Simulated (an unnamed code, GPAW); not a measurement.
# Energy-loss spectra of Ca3GeP (model structure) at finite momentum

What would EELS show for Ca3GeP (model structure) at finite q? The structure is a model built here, which may or may not match a known phase. It was built so: All N replaced by P in the Pm-3m structure of Ca3GeN. The cell is first relaxed with the unnamed code.

Method: DFT, RPBE, plane-wave PAW (GPAW data sets), scalar-relativistic, RPA, finite momentum transfer, in GPAW 26.7.0.

## 1. Set-up

The structure is cubic, space group Pm-3m (No. 221). Conventional cell: a = 4.972 Å, b = 4.972 Å, c = 4.972 Å, α = 90.00°, β = 90.00°, γ = 90.00°. Nearest to Ge lie 12 Ca at 3.52 Å. Nearest to Ca lie 2 P at 2.49 Å and 4 Ge at 3.52 Å and 8 Ca at 3.52 Å. Nearest to P lie 6 Ca at 2.49 Å. All N replaced by P in the Pm-3m structure of Ca3GeN. Farther neighbours are not listed.

## 2. Relaxation

Spectra hang on bond lengths, so the cell is first brought to its minimum.

This step: DFT, RPBE, plane-wave PAW, default files, scalar-relativistic, relaxation (unnamed code).

File input.yaml:

```yaml
crystal:
  lattice:
    - [4.97167624, 0.0, 0.0]
    - [0.0, 4.97167624, 0.0]
    - [0.0, 0.0, 4.97167624]
  atoms:
    - { symbol: Ge, position: [0.0, 0.0, 0.0] }
    - { symbol: Ca, position: [0.5, 0.5, 0.0] }
    - { symbol: Ca, position: [0.5, 0.0, 0.5] }
    - { symbol: Ca, position: [0.0, 0.5, 0.5] }
    - { symbol: P, position: [0.5, 0.5, 0.5] }
kpoints:
  mp_grid: { grid: [5, 5, 5] }
scf:
  occupations: { method: fermi_dirac, width: 0.05 }
hamiltonian:
  xc: rpbe
output:
  forces: true
  stress: true
  write_density: true
  write_potential: true
  elf: true
  volumetric_format: npy
relax:
  f_tol: 0.02
  max_steps: 50
  cell: {}
```

Started as:

```
$ dft run input.yaml --threads 1 --pin off --max-ram 4096MiB --backend cpu --events-out ev --progress --plain --runs-dir out
```

Numbers of over 12 decimals in the logs are rounded to 6 here.

The log of the run:

```text
Engine: dft, x86_64-unknown-linux-gnu
Pseudopotentials: kind: paw
Pseudopotential: Ge, paw, valence charge 14, recommended cutoff 420 eV (normal), Ge.paw
Pseudopotential: Ca, paw, valence charge 10, recommended cutoff 420 eV (normal), Ca.paw
Pseudopotential: P, paw, valence charge 5, recommended cutoff 420 eV (normal), P.paw
Functional definition: RPBE
  parameter kappa = 0.804
[...]
cell:  # Å, volume = 161.6727 Å³
    - [5.447688, 0, 0]
    - [0, 5.447688, 0]
    - [0, 0, 5.447688]
  atoms:
    - { symbol: Ge, position: [0, 0, 0] }
    - { symbol: Ca, position: [0.500000, 0.500000, 0] }
    - { symbol: Ca, position: [0.500000, 0, 0.500000] }
    - { symbol: Ca, position: [0, 0.500000, 0.500000] }
    - { symbol: P, position: [0.500000, 0.500000, 0.500000] }
[key lines of the parts left out:]
SCF converged after 6 iterations
Free energy (F): -10526.269920 eV
Fermi energy:    5.304355 eV
P = ⅓ Tr σ = 0.0116 GPa (0.116 kbar)
```

It took 19 s on 1 thread of AMD EPYC 9R14 (Zen 4), shared host; peak memory 0.48 GiB.

Relaxation path:

```csv
step,energy less that of the first step (eV),largest force component (eV/Å),pressure (GPa),volume (Å³)
1,0.0000,0.0000,15.47,122.89
2,-1.1812,0.0000,5.61,141.75
3,-1.4620,0.0000,1.35,155.26
4,-1.4845,0.0000,0.18,160.11
5,-1.4849,0.0000,0.01,160.90
6*,-1.4989,0.0000,0.17,160.90
7,-1.4993,0.0000,0.01,161.67
8*,-1.4994,0.0000,0.01,161.67
```

Relaxation steps marked * repeat the geometry before them on a plane-wave basis chosen anew for their cell, so energy and pressure can jump there.

The run keeps the 48 symmetry operations that it works with, so distortions that break them were not tested.

```csv
"conventional cell, symmetrised",before,after,change
a (Å),4.972,5.448,+9.6 %
b (Å),4.972,5.448,+9.6 %
c (Å),4.972,5.448,+9.6 %
volume (Å³/atom),24.58,32.33,+31.6 %
```

The relaxed structure:

```xyz
5
Lattice="5.4477 0.0000 0.0000 0.0000 5.4477 0.0000 0.0000 0.0000 5.4477" Properties=species:S:1:pos:R:3 pbc="T T T"
Ge    0.0000    0.0000    0.0000
Ca    2.7238    2.7238    0.0000
Ca    2.7238    0.0000    2.7238
Ca    0.0000    2.7238    2.7238
P     2.7238    2.7238    2.7238
```

The relaxation ends with a pressure of 0.01 GPa.

## 3. Ground state

The self-consistent density comes first; it also tells whether there is a gap, which decides the occupations and the need for a Drude term.

This step: DFT, RPBE, plane-wave PAW (GPAW data sets), scalar-relativistic, ground state (GPAW 26.7.0).

File gs.py:

```python
from ase import Atoms
from ase.dft.bandgap import bandgap
from gpaw import GPAW, PW, FermiDirac

atoms = Atoms(['Ge', 'Ca', 'Ca', 'Ca', 'P'],
              cell=[[5.447687639900, 0.000000000000, 0.000000000000],
                    [0.000000000000, 5.447687639900, 0.000000000000],
                    [0.000000000000, 0.000000000000, 5.447687639900]],
              scaled_positions=[[1.000000000000, 1.000000000000, 0.000000000000],
                                [0.500000000000, 0.500000000000, 1.000000000000],
                                [0.500000000000, 1.000000000000, 0.500000000000],
                                [0.000000000000, 0.500000000000, 0.500000000000],
                                [0.500000000000, 0.500000000000, 0.500000000000]],
              pbc=[True, True, True])
atoms.calc = GPAW(mode=PW(400), xc='RPBE', kpts={'size': (4, 4, 4), 'gamma': True},
                  occupations=FermiDirac(0.05), maxiter=150, txt='gs.txt')
print('energy (eV)', atoms.get_potential_energy())
print('Fermi level (eV)', atoms.calc.get_fermi_level())
print('valence electrons', atoms.calc.get_number_of_electrons())
print('gap (eV)', bandgap(atoms.calc, output=None)[0])
print('direct gap (eV)', bandgap(atoms.calc, direct=True, output=None)[0])
atoms.calc.write('gs.gpw')
```

Started as:

```
$ OMP_NUM_THREADS=1 python gs.py
```

The log of the run:

```text
__  _  _
 | _ |_)|_||  |
 |__||  | ||/\| - 26.7.0

Versions:
  Python: 3.12.14
  ASE:    3.29.0
  Numpy:  2.5.5
  Scipy:  1.18.1
  Libxc:  7.0.0

Input parameters:
  mode=PW(ecut=400.0),
  kpts=MonkhorstPack(size=(4, 4, 4), gamma=True),
  maxiter=150,
  occupations=Occupations(name='fermi-dirac', width=0.05, fixmagmom=False),
  xc=XC(name='RPBE')

Diagonalizing LCAO Hamiltonian
Converting LCAO to pw mode
[...]
| band index |      eig [eV] | occ [0-2] |
|          0 |       -37.623 |     2.000 |
|        ... |               |           |
|          9 |       -18.510 |     2.000 |
|         10 |       -18.510 |     2.000 |
[...]
|         21 |         4.621 |     0.000 |
|         22 |         4.621 |     0.000 |

No gap
No difference between direct/indirect transitions

--- standard output ---
energy (eV) -17.616724
Fermi level (eV) 3.573261
valence electrons 39.0
gap (eV) 0.0
direct gap (eV) 0.0
[key lines of the parts left out:]
Converged in 11 steps
Free energy:     -17.634013
dipole moment: (-0.219514, 35.760554, 0.219858)  # |e|*Ang
```

Read-outs, printed or worked out from the files:

```
energy       : -17.62 eV
Fermi energy : 3.573 eV
electrons    : 39
```

There are states at the Fermi level within the smearing, so the occupations stay smeared.

## 4. Bands for the response

The response needs many more empty bands than the density does.

This step: DFT, RPBE, plane-wave PAW (GPAW data sets), scalar-relativistic, bands at fixed density (GPAW 26.7.0).

File nscf.py:

```python
from ase.dft.bandgap import bandgap
from gpaw import GPAW, FermiDirac

calc = GPAW('gs.gpw').fixed_density(kpts={'size': (6, 6, 6), 'gamma': True}, nbands=78, convergence={'bands': 72},
                                    occupations=FermiDirac(0.05), txt='nscf.txt')
print('gap (eV)', bandgap(calc, output=None)[0])
print('direct gap (eV)', bandgap(calc, direct=True, output=None)[0])
print('top band over the Fermi level (eV)', min(calc.get_eigenvalues(kpt=k)[71] for k in range(len(calc.get_ibz_k_points()))) - calc.get_fermi_level())
calc.write('full.gpw', mode='all')
```

Started as:

```
$ OMP_NUM_THREADS=1 python nscf.py
```

The log of the run:

```text
Diagonalizing LCAO Hamiltonian
Converting LCAO to pw mode
convergence criteria:
- Maximum integral of absolute [eigenst]ate change: 4e-08 eV^2 / valence electron
maximum number of iterations: 150

SCF iterations
|iter     |      energy | eigst |  dens |
|iter:   1||             | +3.50 |       |
|iter:   2||             | +2.29 |       |
|iter:   3||             | +1.20 |       |
[...]
|iter:  15||             | -6.86 |       |
|iter:  16||             | -7.33 |       |
|iter:  17||             | -7.82c|       |
SCF steps: 17
  __  _  _
 | _ |_)|_||  |
 |__||  | ||/\| - 26.7.0

Versions:
  Python: 3.12.14
  ASE:    3.29.0
  Numpy:  2.5.5
  Scipy:  1.18.1
  Libxc:  7.0.0

Input parameters:
  mode=PW(ecut=400.0),
  convergence={'bands': 72},
  gpts=array([27, 27, 27]),
  kpts=MonkhorstPack(size=(6, 6, 6), gamma=True),
  maxiter=150,
  nbands=78,
  occupations=Occupations(name='fermi-dirac', width=0.05, fixmagmom=False),
  parallel={},
  xc=XC(name='RPBE')

--- standard output ---
gap (eV) 0.0
direct gap (eV) 0.0
top band over the Fermi level (eV) 19.471779
```

## 5. Loss at finite momentum

At finite momentum transfer the loss function −Im 1/ε shows plasmons and single-particle transitions.

This step: DFT, RPBE, plane-wave PAW (GPAW data sets), scalar-relativistic, RPA, finite momentum transfer (GPAW 26.7.0).

File eels.py:

```python
import numpy as np
from gpaw.response.df import DielectricFunction

df = DielectricFunction('full.gpw', frequencies={'type': 'nonlinear', 'domega0': 0.03, 'omega2': 8},
                        ecut=80,
                        eta=0.15,
                        nbands=72,
                        txt='df.txt')
for i, q_c in enumerate([[0.1666666667, 0.1666666667, 0.1666666667], [0.3333333333, 0.3333333333, 0.3333333333], [0.5000000000, 0.5000000000, 0.5000000000]]):
    df.get_eels_spectrum(xc='RPA', q_c=np.array(q_c), filename=f'eels_{i}.csv')
```

Started as:

```
$ OMP_NUM_THREADS=1 python eels.py
```

The log of the run:

```text
Using integrator: PointIntegrator
NonLinearFrequencyDescriptor(from 0.000 to 62.066 eV, 492 points)
Nonperiodic BCs:  [False False False]
Using integrator: PointIntegrator
NonLinearFrequencyDescriptor(from 0.000 to 62.066 eV, 492 points)
Nonperiodic BCs:  [False False False]
Using integrator: PointIntegrator

Calculating chi0 body with:
    Ground state adapter containing:
    Number of spins: 1
    Number of kpoints: 216
    Number of irreducible kpoints: 20
    Number of completely occupied states: 17
    Number of partially occupied states: 20

    Linear response parametrization:
    q_c: [0.1666666667, 0.1666666667, 0.1666666667]
    Number of frequency points: 492
    Planewave cutoff: 80.0
    Number of bands: 72
    Number of planewaves: 257
    Broadening (eta): 0.15

Integrating chi0 body.

Symmetries of q_c:
    Direct symmetries (Uq -> q): 6
    Indirect symmetries (TUq -> q): 0
In total 6 allowed symmetries.

56 groups of equivalent kpoints. 74.074074% reduction.

Integral kind: spectral function
```

This step gave:

| Property | Result |
| --- | --- |
| centre of weight of the strongest loss peak in the window | 11.73 eV |

The loss function −Im 1/ε(q,E) has structure finer than the step of the table below, so its rows give means over 0.5 eV, whole bins alone (the curve runs from 0 to 19.4 eV). Peaks (eV: height): q = 0.33 Å⁻¹ 10.81: 1.92, 12.42: 1.68; q = 0.67 Å⁻¹ 7.73: 0.514, 11.71: 1.21; q = 1.00 Å⁻¹ 5.08: 0.335, 11.56: 0.769, 15.83: 0.973.

The momentum lies along (0.58, 0.58, 0.58); shown as far as the bands summed reach, 19 eV; sum at mesh points, not converged in k. Table of loss function −Im 1/ε(q,E) by energy loss; means over each step:

```csv
energy loss (eV),q = 0.33 Å⁻¹,q = 0.67 Å⁻¹,q = 1.00 Å⁻¹
0.5,0.0400,0.0185,0.0151
1.0,0.0817,0.0554,0.0333
1.5,0.0588,0.0486,0.0326
2.0,0.0667,0.0570,0.0447
2.5,0.1000,0.111,0.0949
3.0,0.128,0.179,0.145
3.5,0.161,0.202,0.179
4.0,0.220,0.172,0.176
4.5,0.255,0.193,0.206
5.0,0.283,0.264,0.309
5.5,0.331,0.334,0.306
6.0,0.370,0.355,0.238
6.5,0.368,0.333,0.232
7.0,0.359,0.384,0.326
7.5,0.423,0.478,0.400
8.0,0.475,0.460,0.370
8.5,0.661,0.427,0.346
9.0,0.692,0.368,0.338
9.5,0.664,0.561,0.443
10.0,1.03,0.841,0.584
10.5,1.47,1.03,0.684
11.0,1.90,1.00,0.672
11.5,1.55,1.10,0.730
12.0,1.51,1.13,0.700
12.5,1.66,1.15,0.619
13.0,1.46,1.13,0.616
13.5,1.13,1.06,0.697
14.0,0.897,1.06,0.713
14.5,0.754,0.964,0.805
15.0,0.714,0.943,0.769
15.5,0.813,0.973,0.843
16.0,0.705,0.984,0.950
16.5,0.593,0.809,0.857
17.0,0.522,0.720,0.847
17.5,0.463,0.571,0.788
18.0,0.441,0.490,0.702
18.5,0.371,0.454,0.606
19.0,0.340,0.410,0.659
```

## 6. A changed input

In this try the input is made faulty on purpose, to show what that does.

eels.py, as its differences from that of step 5:

```diff
@@ -8,3 +8,3 @@
                         txt='df.txt')
-for i, q_c in enumerate([[0.1666666667, 0.1666666667, 0.1666666667], [0.3333333333, 0.3333333333, 0.3333333333], [0.5000000000, 0.5000000000, 0.5000000000]]):
+for i, q_c in enumerate([[0.0137000000, 0.0000000000, 0.0000000000]]):
     df.get_eels_spectrum(xc='RPA', q_c=np.array(q_c), filename=f'eels_{i}.csv')
```

Started as:

```
$ OMP_NUM_THREADS=1 python eels.py
```

The log of the run:

```text
Using integrator: PointIntegrator
NonLinearFrequencyDescriptor(from 0.000 to 62.066 eV, 492 points)
Nonperiodic BCs:  [False False False]
Using integrator: PointIntegrator
NonLinearFrequencyDescriptor(from 0.000 to 62.066 eV, 492 points)
Nonperiodic BCs:  [False False False]
Using integrator: PointIntegrator

Calculating chi0 body with:
    Ground state adapter containing:
    Number of spins: 1
    Number of kpoints: 216
    Number of irreducible kpoints: 20
    Number of completely occupied states: 17
    Number of partially occupied states: 20

    Linear response parametrization:
    q_c: [0.0137, 0.0, 0.0]
    Number of frequency points: 492
    Planewave cutoff: 80.0
    Number of bands: 72
    Number of planewaves: 251
    Broadening (eta): 0.15

Integrating chi0 body.

Symmetries of q_c:
    Direct symmetries (Uq -> q): 8
    Indirect symmetries (TUq -> q): 0
In total 8 allowed symmetries.

60 groups of equivalent kpoints. 72.222222% reduction.

Integral kind: spectral function

--- standard output ---
[traceback left out]
ValueError: Requested k-point is not on the grid. Please check that your q-points of interest are commensurate with the k-point grid.
```

The run ended with an error.

The program's message: “ValueError: Requested k-point is not on the grid. Please check that your q-points of interest are commensurate with the k-point grid.”

The fault put into the input: a momentum transfer that is no difference of mesh points.

The base run's input doesn't have this fault.

## 7. What came out

```
centre of weight of the strongest loss peak in the window (loss at finite momentum, q = 0.33 per Å) : 11.7 eV
```

**Reading.** At q = 0.33 Å⁻¹ the loss function has distinct maxima near 8.7 eV, 10.8 eV, 12.4 eV and 15.6 eV. Heights and fine structure depend on the k-mesh and the broadening typed. The window ends at 19 eV, and stronger loss can lie above it. 

[Machine, clock and banner lines and Python warnings are left out of the logs.]

[Logs are printed without paths, hosts, clocks, repeated set-up lines and the standing remarks that a program may print on its own settings, such as how far it seeks lower states.]

[Hosts, paths, dates, database ids (printed as entryN), source tags and the programs' standing remarks are cut or masked in the printed files.]
